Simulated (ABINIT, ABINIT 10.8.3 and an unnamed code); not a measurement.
# ZrSe3 (P2_1/m): one GW calculation in two programs

Aim: repeat a many-body step on ZrSe3 (P2_1/m) in a second program.

Main program and level: ABINIT 10.8.3 and the unnamed code; PBEsol and many-body steps on it, plane waves.

**1. The starting structure**

The structure is monoclinic, space group P2_1/m (No. 11). Conventional cell: a = 5.411 Å, b = 3.749 Å, c = 9.444 Å, α = 90.00°, β = 97.48°, γ = 90.00°. Nearest to Zr lie 8 Se at 2.72 to 2.87 Å. Nearest to Se lie 4 Zr at 2.72 to 2.87 Å. Nearest to Se lie 1 Se at 2.34 Å and 2 Zr at 2.73 Å. Se has 1 Se at 2.34 Å and 2 Zr at 2.74 Å nearest. Farther neighbours and most contacts between anions are not listed.

Coordinates:

```cif
data_structure
_symmetry_space_group_name_H-M 'P2_1/m'
_symmetry_Int_Tables_number 11
_cell_length_a 5.4109
_cell_length_b 3.7488
_cell_length_c 9.4440
_cell_angle_alpha 90.000
_cell_angle_beta 97.480
_cell_angle_gamma 90.000
_cell_volume 189.94
loop_
_atom_site_label
_atom_site_type_symbol
_atom_site_symmetry_multiplicity
_atom_site_Wyckoff_symbol
_atom_site_fract_x
_atom_site_fract_y
_atom_site_fract_z
_atom_site_occupancy
Zr1 Zr 2 e 0.28500 0.25000 0.65600 1
Se1 Se 2 e 0.76200 0.25000 0.55400 1
Se2 Se 2 e 0.45600 0.25000 0.17400 1
Se3 Se 2 e 0.88800 0.25000 0.16900 1
```

The cell and positions come from the Crystallography Open Database and are kept as given unless a step says otherwise.

**2. Empty states on the mesh, 2×4×1 mesh, 430 bands**

This step: ABINIT 10.8.3; DFT, PBEsol, plane waves, norm-conserving pseudopotentials.

The sums over transitions need many empty states on a uniform mesh; this step solves for them.

Contents of run.abi:

```
acell 3*1.0 Angstrom
rprim 
  5.410900000000 -0.000000000000 -0.000000000000
  -0.000000000000 3.748800000000 0.000000000000
  -1.229420909100 0.000000000000 9.363634990100
ntypat 2
znucl 40 34
natom 8
typat 1 1 2 2 2 2 2 2
xred 
  0.285000000000 0.250000000000 0.656000000000
  0.715000000000 0.750000000000 0.344000000000
  0.762000000000 0.250000000000 0.554000000000
  0.238000000000 0.750000000000 0.446000000000
  0.456000000000 0.250000000000 0.174000000000
  0.544000000000 0.750000000000 0.826000000000
  0.888000000000 0.250000000000 0.169000000000
  0.112000000000 0.750000000000 0.831000000000
pp_dirpath "pseudos"
pseudos "Zr.upf, Se.upf"
ecut 48
ngkpt 2 4 1
nshiftk 1
shiftk 0 0 0
kptopt 1
chksymbreak 0
iscf -2
irdden 1
istwfk *1
nband 430
nbdbuf 38
tolwfr 1e-09
nstep 60
prtvol 0
indata_prefix "in"
outdata_prefix "out"
tmpdata_prefix "tmp"
```

The run is started by

```
$ OMP_NUM_THREADS=1 mpirun -n 16 abinit run.abi > log
```

Numbers of over 12 decimals in the logs are rounded to 6 here.

The log of the run:

```text
.Version 10.8.3 of ABINIT. v10.8.2 released Aug 2026.

 Symmetries : space group P2_1/m (# 11); Bravais mP (primitive monocl.)
[... echo of the input left out ...]
== DATASET  1 ==================================================================
-   mpi_nproc: 16, omp_nthreads: 1 (-1 if OMP is not activated)
-    --> not optimal distribution: autoparal keyword recommended in input file <--

--- !DatasetInfo
iteration_state: {dtset: 1, }
dimensions: {natom: 8, nkpt: 6, mband: 430, nsppol: 1, nspinor: 1, nspden: 1, mpw: 20400, }
cutoff_energies: {ecut:  48.0, pawecutdg:  -1.0, }
[...]
3.00419    3.00542    3.00889    3.01749    3.01781    3.02148    3.02689    3.04126
   3.04297    3.04835    3.06015    3.06222    3.06453    3.06778    3.07385    3.08957
   3.09421    3.09815    3.10386    3.11109    3.11932    3.12375
 prteigrs : prtvol=0 or 1, do not print more k-points.

== END DATASET(S) ==============================================================
================================================================================

 -outvars: echo values of variables after computation  --------
            nband         430
             nkpt           6
          spgroup          11
 [... the other variables as echoed above ...]

 Calculation completed.
```

Elapsed: 29 min, on 16 MPI ranks of Arm Neoverse N1, shared host; peak memory 2.5 GiB.

Numbers from this step:

```yaml
gap: 0.3293 eV
k_of_the_valence_top: 0, 0, 0
k_of_the_conduction_bottom: 0.5, 0, 0
least_direct_gap: 0.6289 eV
k_points_computed: 6
lowest_point_of_the_top_converged_band_above_the_valence_top: 70.3787 eV
```

On this mesh the gap is 0.329 eV.

The density comes from a self-consistent run that is not shown.

**3. Screening, 2×4×1 mesh, 209 bands, screening to 114.3 eV**

The RPA dielectric matrix is built and inverted for each q.

This step: RPA screening on PBEsol, plane waves, norm-conserving pseudopotentials.

Edit run.abi of step 2 so:

```diff
@@ -26,10 +26,11 @@
 chksymbreak 0
-iscf -2
-irdden 1
 istwfk *1
-nband 430
-nbdbuf 38
-tolwfr 1e-09
-nstep 60
-prtvol 0
+occopt 1
+irdwfk 1
+optdriver 3
+nband 209
+ecuteps 4.2
+inclvkb 2
+awtr 1
+symchi 1
 indata_prefix "in"
```

The log of the run:

```text
.Version 10.8.3 of ABINIT. v10.8.2 released Aug 2026.

 Symmetries : space group P2_1/m (# 11); Bravais mP (primitive monocl.)
[... echo of the input left out ...]
== DATASET  1 ==================================================================
-   mpi_nproc: 16, omp_nthreads: 1 (-1 if OMP is not activated)

--- !DatasetInfo
iteration_state: {dtset: 1, }
dimensions: {natom: 8, nkpt: 6, mband: 209, nsppol: 1, nspinor: 1, nspden: 1, mpw: 20400, }
cutoff_energies: {ecut:  48.0, pawecutdg:  -1.0, }
electrons: {nelect:   1.68000000E+02, charge:   0.00000000E+00, occopt:   1.00000000E+00, tsmear:   1.00000000E-02, }

 SCREENING: Calculation of the susceptibility and dielectric matrices

 Based on a program developped by R.W. Godby, V. Olevano, G. Onida, and L. Reining.
 Incorporated in ABINIT by V. Olevano, G.-M. Rignanese, and M. Torrent.
.Using double precision arithmetic ; gwpc =  8

[... cell and pseudopotentials left out ...]
--------------------------------------------------------------------------------

 ==== K-mesh for the wavefunctions ====
 Number of points in the irreducible wedge :     6
[... list of points left out ...]
 Together with  4 symmetry operations and time-reversal symmetry
 yields     8 points in the full Brillouin Zone.

 ==== Q-mesh for the screening function ====
 Number of points in the irreducible wedge :     6
[... list of points left out ...]
 Together with  4 symmetry operations and time-reversal symmetry
 yields     8 points in the full Brillouin Zone.

 setmesh: FFT mesh size selected  =    45x   30x   72
          total number of points  =        97200

 vcoul_init : cutoff-mode = AUXILIARY_FUNCTION
 q-points for optical limit:   1
     1)      0.000010    0.000020    0.000030

- screening: taking advantage of time-reversal symmetry
- Maximum band index for partially occupied states nbvw = 84
- Remaining bands to be divided among processors   nbcw = 125
- Number of bands treated by each node ~7

 Number of electrons calculated from density =  168.0000; Expected =  168.0000
 average of density, n =  0.131071
 r_s =    1.2212
 omega_plasma =   34.9228 [eV]

 calculating chi0 at frequencies [eV] :
  1    0.000000E+00    0.000000E+00
  2    0.000000E+00    3.492278E+01

--------------------------------------------------------------------------------
  q-point number  1        q = ( 0.000000, 0.000000, 0.000000) [r.l.u.]
--------------------------------------------------------------------------------
[... chi0 elements left out ...]
 For q-point:  0.000010 0.000020 0.000030
  dielectric constant =  16.0725
  dielectric constant without local fields =  18.6875

  Average fulfillment of the sum rule on Im[epsilon] for q-point    1 :     30.17  [%]
[... wings left out ...]
  q-point number  2        q = ( 0.500000, 0.000000, 0.000000) [r.l.u.]
--------------------------------------------------------------------------------
[... chi0 elements left out ...]
  Average fulfillment of the sum rule on Im[epsilon] for q-point    2 :     31.80  [%]

 [... 4 further q-points ...]
```

It took 7.1 min on 16 MPI ranks; peak memory 20 GiB.

This step gave:

| Property | Result |
| --- | --- |
| ε∞ with local fields, on this mesh, along the program's q direction | 16.07 |
| the same without local fields | 18.69 |
| plasma frequency | 34.92 eV |
| plane waves in the screening matrix | 521 |

Local fields lower ε∞ by 14 %. On a Γ-centred mesh this coarse the value itself is usually too large, while a short band sum pulls it down.

**4. ABINIT, norm-conserving, Godby-Needs plasmon pole**

The self-energy is evaluated for the states that the input lists, and the levels follow from it, in one-shot runs by the linearised quasiparticle equation.

This step: G0W0 on PBEsol, plane waves, norm-conserving pseudopotentials.

Edit run.abi of step 3 so:

```diff
@@ -29,8 +29,17 @@
 irdwfk 1
-optdriver 3
+optdriver 4
 nband 209
+gwcalctyp 0
+ecutsigx 48
+symsigma 1
+nkptgw 2
+kptgw 
+  0.0000000000 0.0000000000 0.0000000000
+  0.5000000000 0.0000000000 0.0000000000
+bdgw 
+  83 86
+  83 86
 ecuteps 4.2
-inclvkb 2
-awtr 1
-symchi 1
+irdscr 1
+ppmodel 1
 indata_prefix "in"
```

The log of the run:

```text
.Version 10.8.3 of ABINIT. v10.8.2 released Aug 2026.

 Symmetries : space group P2_1/m (# 11); Bravais mP (primitive monocl.)
[... echo of the input left out ...]
== DATASET  1 ==================================================================
-   mpi_nproc: 16, omp_nthreads: 1 (-1 if OMP is not activated)

--- !DatasetInfo
iteration_state: {dtset: 1, }
dimensions: {natom: 8, nkpt: 6, mband: 209, nsppol: 1, nspinor: 1, nspden: 1, mpw: 20400, }
cutoff_energies: {ecut:  48.0, pawecutdg:  -1.0, }
electrons: {nelect:   1.68000000E+02, charge:   0.00000000E+00, occopt:   1.00000000E+00, tsmear:   1.00000000E-02, }

 SIGMA: Calculation of the GW corrections

 Based on a program developped by R.W. Godby, V. Olevano, G. Onida, and L. Reining.
 Incorporated in ABINIT by V. Olevano, G.-M. Rignanese, and M. Torrent.
.Using double precision arithmetic ; gwpc =  8

[... cell and pseudopotentials left out ...]
--------------------------------------------------------------------------------

 ==== K-mesh for the wavefunctions ====
 Number of points in the irreducible wedge :     6
[... list of points left out ...]
 Together with  4 symmetry operations and time-reversal symmetry
 yields     8 points in the full Brillouin Zone.

 ==== Q-mesh for screening function ====
 Number of points in the irreducible wedge :     6
[... list of points left out ...]
 Together with  4 symmetry operations and time-reversal symmetry
 yields     8 points in the full Brillouin Zone.

 vcoul_init : cutoff-mode = AUXILIARY_FUNCTION
 q-points for optical limit:   1
     1)      0.000010    0.000020    0.000030
 setmesh: FFT mesh size selected  =    72x   48x  120
          total number of points  =       414720

 Number of electrons calculated from density =  168.0000; Expected =  168.0000
 average of density, n =  0.131071
 r_s =    1.2212
 omega_plasma =   34.9228 [eV]

 === KS Band Gaps ===
  >>>> For spin  1
   Minimum direct gap =   0.6288 [eV], located at k-point      :   0.5000  0.0000  0.0000
   Fundamental gap    =   0.3292 [eV], Top of valence bands at :   0.0000  0.0000  0.0000
                                       Bottom of conduction at :   0.5000  0.0000  0.0000
 SIGMA fundamental parameters:
 PLASMON POLE MODEL  1
 number of plane-waves for SigmaX                20343
 number of plane-waves for SigmaC and W            521
 number of plane-waves for wavefunctions         20343
 number of bands                                   209
 number of independent spin polarizations            1
 number of spinorial components                      1
 number of k-points in IBZ                           6
 number of q-points in IBZ                           6
 number of symmetry operations                       4
 number of k-points in BZ                            8
 number of q-points in BZ                            8
 number of frequencies for dSigma/dE                 9
 frequency step for dSigma/dE [eV]                0.25
 number of omega for Sigma on real axis              0
 max omega for Sigma on real axis  [eV]           0.00
 zcut for avoiding poles [eV]                     0.10

 EPSILON^-1 parameters (SCR file):
 dimension of the eps^-1 matrix on file            521
 dimension of the eps^-1 matrix used               521
 number of plane-waves for wavefunctions         20343
 number of bands                                   209
 number of q-points in IBZ                           6
 number of frequencies                               2
 number of real frequencies                          1
 number of imag frequencies                          1

 matrix elements of self-energy operator (all in [eV])

 Perturbative Calculation

--- !SelfEnergy_ee
iteration_state: {dtset: 1, }
kpoint     : [   0.000,    0.000,    0.000, ]
spin       : 1
KS_gap     :    0.661
QP_gap     :    1.176
Delta_QP_KS:    0.516
data: !SigmaeeData |
     Band     E0 <VxcDFT>   SigX SigC(E0)      Z dSigC/dE  Sig(E)    E-E0       E
       83   6.375 -14.787 -16.246   1.855   0.795  -0.258 -14.472   0.315   6.690
       84   6.485 -15.017 -16.886   2.238   0.795  -0.257 -14.724   0.293   6.778
       85   7.146 -13.062  -8.336  -3.713   0.798  -0.253 -12.254   0.809   7.954
       86   7.529 -13.521  -8.085  -4.254   0.794  -0.260 -12.583   0.938   8.467

--- !SelfEnergy_ee
iteration_state: {dtset: 1, }
kpoint     : [   0.500,    0.000,    0.000, ]
spin       : 1
KS_gap     :    0.629
QP_gap     :    1.201
Delta_QP_KS:    0.572
data: !SigmaeeData |
     Band     E0 <VxcDFT>   SigX SigC(E0)      Z dSigC/dE  Sig(E)    E-E0       E
       83   6.114 -14.718 -16.655   2.209   0.795  -0.258 -14.502   0.216   6.329
       84   6.185 -14.776 -16.630   2.140   0.794  -0.259 -14.549   0.228   6.413
       85   6.814 -13.767  -9.969  -2.791   0.794  -0.260 -12.968   0.800   7.614
       86   7.155 -14.047 -10.034  -2.911   0.793  -0.261 -13.173   0.873   8.029

== END DATASET(S) ==============================================================
================================================================================

 -outvars: echo values of variables after computation  --------
           etotal      0.0000000000E+00
            nband         209
             nkpt           6
          spgroup          11
 [... the other variables as echoed above ...]

 Calculation completed.
```

It took 32 s on 16 MPI ranks; peak memory 8.5 GiB.

Numbers from this step:

- G0W0 gap on the points computed: 0.8360 eV
- starting gap on the mesh: 0.3293 eV
- k of the valence top: 0, 0, 0
- k of the conduction bottom: 0.5, 0, 0
- Z at the valence top: 0.795
- Z at the conduction bottom: 0.794
- least direct G0W0 gap on the computed points: 1.176 eV

The gap on the mesh goes from 0.33 eV to 0.84 eV, a correction of +0.51 eV.

(Part 1 of 2 ends here.)

[Paths, hosts, dates, memory and timing lines, banners, echoed tables and standing remarks are left out of the program output.]

[Logs are printed without paths, hosts, clocks, repeated set-up lines and the standing remarks that a program may print on its own settings, such as how far it seeks lower states.]

[Runs of the session that timed out or met a known fault of the program may be left out.]

[Hosts, paths, dates, database ids (printed as entryN), source tags and the programs' standing remarks are cut or masked in the printed files.]

[G0W0 gaps are taken among the corrected bands and points alone; a level outside them can change the order at an edge.]

[Where the unnamed code stands beside ABINIT at settings called matched, ABINIT's density can come from a denser mesh and the files from another edition; pairs whose starting gaps differed by over 0.03 eV were left out, so agreement reads better than it is.]
